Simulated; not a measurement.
# Charge state −1 of Br_i (9-fold void) in SrBr2 (Pnma), part 2 of 2

Wanted: the geometry of Br_i (9-fold void) at charge −1 in SrBr2 (Pnma), and the states that it brings. We take a cell of 72 host atoms with 1 Br put in.

Plane-wave PAW DFT, PBEsol; relaxation and single points of a defect supercell at fixed charge in a uniform background.

So far: The structure; Relaxing the atoms, PBEsol.

## 3. Single point on the relaxed structure

Level of this step: plane-wave PAW DFT, PBEsol; single point of a charged defect supercell on the structure relaxed with PBEsol; PAW set soft_1.

The relaxed structure is kept and the sampling changed to a 2×2×2 shifted mesh. This run also reports how far each state near the gap is spread.

The sampling is now a 2×2×2 shifted mesh.

Input file qm1.point/input.yaml:

```yaml
crystal:
  checkpoint: "../qm1.relax.run"
  host: checkpoint
total_charge: -1
basis:
  ecutwfc: 420
  xc_grid: 2
hamiltonian:
  xc: pbesol
  pseudopotentials: { kind: paw, paw: { folder: soft_1 }, xc_functional: pbe }
kpoints:
  mp_grid: { grid: [2, 2, 2], shift: [0.5, 0.5, 0.5] }
scf:
  occupations: { method: fermi_dirac, width: 0.01 }
  max_iter: 60
output:
  forces: true
  eigenvalues: true
  charged_corrections:
    epsilon: [3.26, 3.26, 3.29]
    static_epsilon: [6.43, 6.55, 6.35]
    defect_position: [0.345408, 0.75, 0.435456]
  eigenstates: { localisation: true }
  populations: true
  band_densities: [{ bands: [v1, v1] }, { bands: [c1, c1] }]
  write_density: true
  write_potential: true
  volumetric_format: npy
  elf: true
checkpoint:
  read: "../qm1.relax.run"
  write: "../qm1.point.run"
  compress: false
  write_wavefunctions: false
  write_every: 100000
```

Launch:

```sh
> dft run input.yaml --threads 4 --pin off --max-ram 15073MiB --backend cpu --events-out ev --progress --plain --runs-dir out
```

Numbers of over 12 decimals in the logs are rounded to 6 here.

Output:

```text
[...]
crystal.checkpoint: the structure is that of <dir>, a `relax` run, at its step 6: its result, under pbesol at a charge of -1 e; 73 atoms read, 0 with a starting moment; crystal.structure_sha256 for this input is
[...]
Crystal: 73 atoms, lattice volume = 2431.172 Å³
Basis set: ecut = 420 eV, 47533 PW (Γ), exchange–correlation on 160×192×216 points (8 copies of the dense FFT grid, shifted against one another)
Bands: 365, of which v1, the nominal top of the filled ones, is band 292 counted from 1 (291 counted from 0)
Symmetry: 1 space group operations
[...]
k-points: 4 of 8 (time reversal used)
[...]
Stability of the state it starts from, as read at its close in the unpolarized treatment: not read negative (Ritz values of 1 − χ₀K, real part plus size of imaginary part, from 1.1 to 2.1, by its mixing steps under no symmetry)
[...]
iter 1 solved again at ethr=4.65e-8 eV; its pass at ethr=3.10e-3 eV (dr2=2.71e-4 eV) is discarded
[...]
SCF iter   3: F=-218050.793535 eV  HF=-218050.793535 eV  |F-HF|=8.09e-9  |Δ(HF+E_count)|=   9.09e-8  Δρ=6.24e-7  dr2=1.59e-8  ethr=1.71e-11  ⟨swp⟩=14.0  Hψ=13250  notcnv=0
SCF 1 converged in 3 iterations: F = -218050.793535 eV  dr2 = 1.59e-8
[...]
SCF converged after 3 iterations
Free energy (F): -218050.793535 eV
[...]
Internal energy: -218050.793535 eV  (E = F + TS)
E sigma→0 (E₀):  -218050.793535 eV
Fermi energy:    5.686933 eV
[...]
--- Forces (eV/Å), atoms counted from 1 ---
  atom   1  Sr     0.00110000     0.00084373    -0.00409059
  atom   2  Sr     0.00243011     0.00029099    -0.00295958
  [... 23 atoms left out ...]
  atom  26  Sr     0.00191815    -0.00251444    -0.00129107
  [... 2 atoms left out ...]
  atom  29  Br    -0.00152282    -0.00276746     0.00357737
  [... 18 atoms left out ...]
  atom  48  Br    -0.00230865     0.00025032    -0.00116681
  [... 1 atom left out ...]
  atom  50  Sr     0.00341389     0.00283705    -0.00063571
  [... 2 atoms left out ...]
  atom  53  Br    -0.00189404     0.00290769     0.00325064
  [... 1 atom left out ...]
  atom  55  Br    -0.00575032    -0.00016507     0.00357349
  [... 1 atom left out ...]
  atom  57  Br    -0.00363381    -0.00015418     0.00721993
  [... 5 atoms left out ...]
  atom  63  Sr     0.00219964    -0.00014497     0.00618322
  [... 8 atoms left out ...]
  atom  72  Br    -0.00232825     0.00059154    -0.00111747
  atom  73  Br     0.00122133    -0.00034465     0.00133550
  max |Σ_I F_I| component: 2.33e-5 eV/Å
[...]
F Makov-Payne    = n/a  (the rows are of the electrons' constant alone; dft place-levels tells what screens the charge)
[...]
--- Band table (eV) ---
[...]
[... further k-points left out ...]
--- Löwdin populations: 73 sites ---
  site symbol       q [e]
     0     Sr      8.4107
     1     Sr      8.4086
  [... 23 atoms left out ...]
    25     Sr      8.4128
  [... 2 atoms left out ...]
    28     Br      7.6704
  [... 18 atoms left out ...]
    47     Br      7.6756
  [... 1 atom left out ...]
    49     Sr      8.4128
  [... 2 atoms left out ...]
    52     Br      7.6704
  [... 1 atom left out ...]
    54     Br      7.6806
  [... 1 atom left out ...]
    56     Br      7.6766
  [... 5 atoms left out ...]
    62     Sr      8.4074
  [... 8 atoms left out ...]
    71     Br      7.6757
    72     Br      7.6707
  spilling = 0.009966 (of n_electrons = 584.000000)
--- Band densities, each state counted as filled ---
  window                                       electrons  max residual (eV)  cut levels
  bands: [v1, v1]                               2.000000             2.8e-9           0
  bands: [c1, c1]                               2.000000             1.4e-4           0
```

Run time: 4.5 min. Hardware: 4 threads of Intel Xeon Platinum 8259CL at 2.50GHz (Skylake/Cascade Lake), shared host; peak memory 12 GiB.

Under PBEsol at a 2×2×2 shifted mesh the largest force component on this structure is 0.01 eV/Å.

States next to the filling edge at the first k-point, on the run's own zero (eigenstates.tsv). The participation number counts the atoms that a state is spread over, of 73; bands count from 0.

```
spin  band  energy (eV)  occupation  participation  largest share on  share
both   286        2.841        2.00           15.7              Br72   0.15
both   287        2.852        2.00            9.2              Br67   0.28
both   288        2.886        2.00           25.2              Br48   0.11
both   289        3.510        2.00            3.9              Br73   0.46
both   290        3.566        2.00            3.6              Br73   0.49
both   291        3.577        2.00            3.4              Br73   0.49
both   292        7.795        0.00           70.0              Sr14   0.02
both   293        7.915        0.00           56.3              Sr14   0.04
both   294        7.962        0.00           51.8              Sr14   0.05
both   295        8.021        0.00           42.6              Sr25   0.07
both   296        8.057        0.00           45.5              Sr14   0.06
```

Under PBEsol at the first k-point of a 2×2×2 shifted mesh, the highest filled state is spread over 3 of 73 atoms, and the lowest empty one, 4.22 eV above it, is spread over 70 of 73 atoms.

Löwdin populations of the atoms near the centre, and their excess over far atoms of the same element, which can also hold differences between inequivalent host sites (the log counts sites from 0):

```
atom  distance from the centre (Å)  electrons  excess
Br73                          0.24      7.671  -0.010
Sr50                          2.93      8.413   0.003
Sr26                          2.93      8.413   0.003
Br53                          3.28      7.670  -0.010
Br29                          3.28      7.670  -0.010
Br55                          3.38      7.681   0.000
Br57                          3.39      7.677  -0.004
Sr63                          3.40      8.407  -0.003
```

Smooth density of the highest filled band in the ac plane at fractional y = 0.750, through the centre, with atoms of Sr and Br within 0.45 Å of it.

Values in Å⁻³, 13 rows by 16 columns, each cell a mean:
```
0.00 0.00 0.00 0.00 0.00 0.00 0.00 0.00 0.00 0.00 0.00 0.00 0.00 0.00 0.00 0.00
0.00 0.00 0.00 0.00 0.00 0.00 0.00 0.00 0.00 0.00 0.00 0.00 0.00 0.00 0.00 0.00
0.00 0.00 0.00 0.00 0.00 0.00 0.00 0.00 0.00 0.00 0.00 0.00 0.00 0.00 0.00 0.00
0.00 0.00 0.00 0.00 0.00 0.00 0.00 0.00 0.00 0.00 0.00 0.00 0.00 0.00 0.00 0.00
0.02 0.02 0.00 0.00 0.00 0.00 0.00 0.00 0.00 0.00 0.00 0.00 0.00 0.00 0.00 0.01
0.04 0.02 0.04 0.01 0.00 0.00 0.00 0.00 0.00 0.00 0.00 0.00 0.00 0.00 0.00 0.01
0.00 0.02 0.02 0.02 0.16 0.07 0.11 0.04 0.00 0.03 0.01 0.02 0.01 0.00 0.00 0.00
0.00 0.00 0.00 0.02 0.13 0.05 0.24 0.07 0.01 0.09 0.02 0.09 0.03 0.00 0.00 0.00
0.01 0.01 0.03 0.01 0.00 0.00 0.01 0.00 0.00 0.00 0.00 0.01 0.00 0.00 0.00 0.00
0.02 0.03 0.01 0.00 0.00 0.00 0.00 0.00 0.00 0.00 0.00 0.00 0.00 0.00 0.00 0.00
0.00 0.00 0.00 0.00 0.00 0.00 0.00 0.00 0.00 0.00 0.00 0.00 0.00 0.00 0.00 0.00
0.00 0.00 0.00 0.00 0.00 0.00 0.00 0.00 0.00 0.00 0.00 0.00 0.00 0.00 0.00 0.00
0.00 0.00 0.00 0.00 0.00 0.00 0.00 0.00 0.00 0.00 0.00 0.00 0.00 0.00 0.00 0.00
```
Columns run along a (11.2 Å), rows up along c (15.4 Å). Atoms in or near the plane, at fractional coordinates: Sr at (0.83, 0.07), Sr at (0.33, 0.19), Br at (0.61, 0.19), Br at (0.11, 0.30), Br at (0.11, 0.06), Br at (0.65, 0.43), Sr at (0.83, 0.57), Sr at (0.34, 0.66), Br at (0.61, 0.69), Br at (0.13, 0.81), Br at (0.09, 0.57), Br at (0.62, 0.94), Br at (0.35, 0.45).

Smooth density of the lowest empty band in the ac plane at fractional y = 0.750, through the centre, with atoms of Sr and Br within 0.45 Å of it.

Values in units of 1e-3 Å⁻³, 13 rows by 16 columns, each cell a mean:
```
0.7 0.4 0.5 0.8 1.1 1.0 0.7 0.5 0.2 1.1 2.1 1.1 0.5 0.9 1.0 1.0
0.5 0.5 0.8 0.4 0.6 0.7 0.7 0.6 0.3 0.6 1.0 0.5 0.7 0.9 0.8 0.8
0.1 1.3 1.8 1.3 0.3 0.6 0.6 0.7 0.6 0.5 0.6 1.0 1.1 0.9 0.7 0.5
0.2 0.2 0.5 0.7 0.5 0.8 0.4 0.4 0.3 1.4 1.5 0.5 0.7 0.7 0.5 0.4
0.2 0.4 0.4 0.6 0.4 1.8 0.4 0.6 0.3 0.8 1.1 0.4 0.5 0.7 0.3 0.2
0.9 1.3 1.7 0.2 0.1 0.1 0.3 0.5 0.4 0.4 0.6 0.5 0.8 2.0 0.3 0.1
0.3 0.5 0.3 0.0 0.1 0.2 0.2 0.1 0.1 0.3 0.6 0.5 0.3 0.7 0.4 0.5
0.5 0.4 0.2 0.1 0.1 0.2 0.3 0.0 0.0 0.7 1.0 1.1 0.1 0.3 0.4 0.5
0.3 0.7 1.2 0.3 0.2 0.2 0.2 0.3 0.3 0.3 0.3 0.4 0.5 0.5 0.5 0.3
0.3 1.1 1.4 0.4 0.4 0.7 0.6 0.6 0.3 0.5 0.5 0.5 0.7 0.7 0.5 0.3
0.3 0.2 0.5 0.7 0.7 2.1 0.4 0.6 0.3 1.6 2.2 0.7 0.8 1.0 0.8 0.6
0.3 0.8 1.0 0.7 0.8 0.9 0.8 0.8 0.4 0.4 0.5 0.6 0.7 2.0 0.6 0.7
0.5 1.8 1.9 0.5 0.8 1.0 0.8 0.7 0.5 0.3 0.5 0.6 0.8 2.4 0.6 0.7
```
Columns run along a (11.2 Å), rows up along c (15.4 Å). Atoms in or near the plane, at fractional coordinates: Sr at (0.83, 0.07), Sr at (0.33, 0.19), Br at (0.61, 0.19), Br at (0.11, 0.30), Br at (0.11, 0.06), Br at (0.65, 0.43), Sr at (0.83, 0.57), Sr at (0.34, 0.66), Br at (0.61, 0.69), Br at (0.13, 0.81), Br at (0.09, 0.57), Br at (0.62, 0.94), Br at (0.35, 0.45).

Electrostatic potential energy in the ac plane at fractional y = 0.750, through the centre, with atoms of Sr and Br within 0.45 Å of it. With pseudopotentials it is smooth inside the atoms' cores, unlike the true potential.

Values in eV, 13 rows by 16 columns, each cell a mean:
```
  8   7   7   8   8   9  10  10   4 -38 -47  -5   6   5   6   8
  9   2  -4   6   9   9  10  10   8  -7 -12   5   9   9   9  10
  6 -34 -55 -11   8   8   8   9   9   8   8   8   8   9  10  10
  9   5   1   5  -2 -16  -4   6   0 -33 -27   4   8   8   9  10
  6   0   4   3 -29 -65 -35   2   1 -28 -22   3   0  -6   2   7
-17 -57 -30   4   3  -1   3   7   9   9   8   2 -37 -68 -29   3
  5  -3   3   8  -2 -28 -15   8   9   1 -13  -2  -1  -9   1   7
  9   8   8   8  -4 -36 -20   7   8 -21 -53 -20   7   9   9   9
  1 -30 -22   5   9   8   8   9   9   7   5   7   9   9  10  10
  1 -30 -23   3  -1 -11   0   7   7  -2  -1   7   9   9  10  10
  9   9   8   2 -39 -67 -28   3  -4 -52 -44   1   7   6   7   9
  3 -18 -13   4   1  -5   2   7   8   2   3   3 -19 -40 -15   5
 -3 -42 -34   3   8   9   9  10   9   7   6   3 -23 -46 -19   4
```
Columns run along a (11.2 Å; values clipped at the 3rd and 97th percentile), rows up along c (15.4 Å). Atoms in or near the plane, at fractional coordinates: Sr at (0.83, 0.07), Sr at (0.33, 0.19), Br at (0.61, 0.19), Br at (0.11, 0.30), Br at (0.11, 0.06), Br at (0.65, 0.43), Sr at (0.83, 0.57), Sr at (0.34, 0.66), Br at (0.61, 0.69), Br at (0.13, 0.81), Br at (0.09, 0.57), Br at (0.62, 0.94), Br at (0.35, 0.45).

From the caveats of place-levels on the PBEsol run of this state at a 2×2×2 shifted mesh, each cut to its opening words:

- charge −1: it parts from the run at its places by a charge that spreads by about 2.2 Å along one vector (1.9 Å or more is wide), by its potential at epsilon [3.26, 3.26, [...]
- charge −1: its alignment with the host at atomic sites is doubtful: the mean over the far sites moves by +0.0513 eV from their farther parts to their nearer, more than [...]

## 4. Outcome

- charge: −1
- total moment: none, the run has no spin polarisation
- energy gained in the first finished relaxation of this state as set up: 1.61 eV, from the start as set up
- largest displacement from the places given at the start: 0.40 Å
- neighbours of Br73: Sr 2.97, Sr 2.97, Sr 3.17, Br 3.27, Br 3.27, Br 3.36, Br 3.40 Å
- highest filled state at the first k-point: spread over 3 of 73 atoms
- lowest empty state at the first k-point: 4.22 eV above it, spread over 70 of 73 atoms

What this shows: At charge −1 the cell relaxes by 1.61 eV from its start (a figure that depends in part on that start) in its first finished relaxation; after the last one (PBEsol) atoms stand up to 0.40 Å from the places given at the start; at the first k-point the highest filled state is spread over 3 of 73 atoms and the lowest empty one lies 4.22 eV above it. place-levels (PBEsol) holds charge −1 at 0 μB, and puts (0/−1) at 0.95 eV above the valence top, with a gap of 4.42 eV. The energy fell by 1.609 eV from the randomly displaced start; against the sites as typed, Sr63 ends farthest off, by 0.40 Å, once the mean shift is taken out. Against a neutral run at the same places, place-levels reads the difference in charge as wide (2.16 Å where it is widest against the cell, wide from 1.94 Å); the carrier so read can be that of either run. Limits: PBEsol makes the gap too small and tends to spread out bound carriers.

[Logs are printed without paths, hosts, clocks, repeated set-up lines and the standing remarks that a program may print on its own settings, such as how far it seeks lower states.]

[Hosts, paths, dates, database ids (printed as entryN), source tags and the programs' standing remarks are cut or masked in the printed files.]

[A defect's name tells the site on which it was built; relaxed atoms can leave that site.]

[For some hosts the program warned that the k-mesh of the response run may be too coarse for force constants and the static dielectric constant; such warnings are not shown here.]
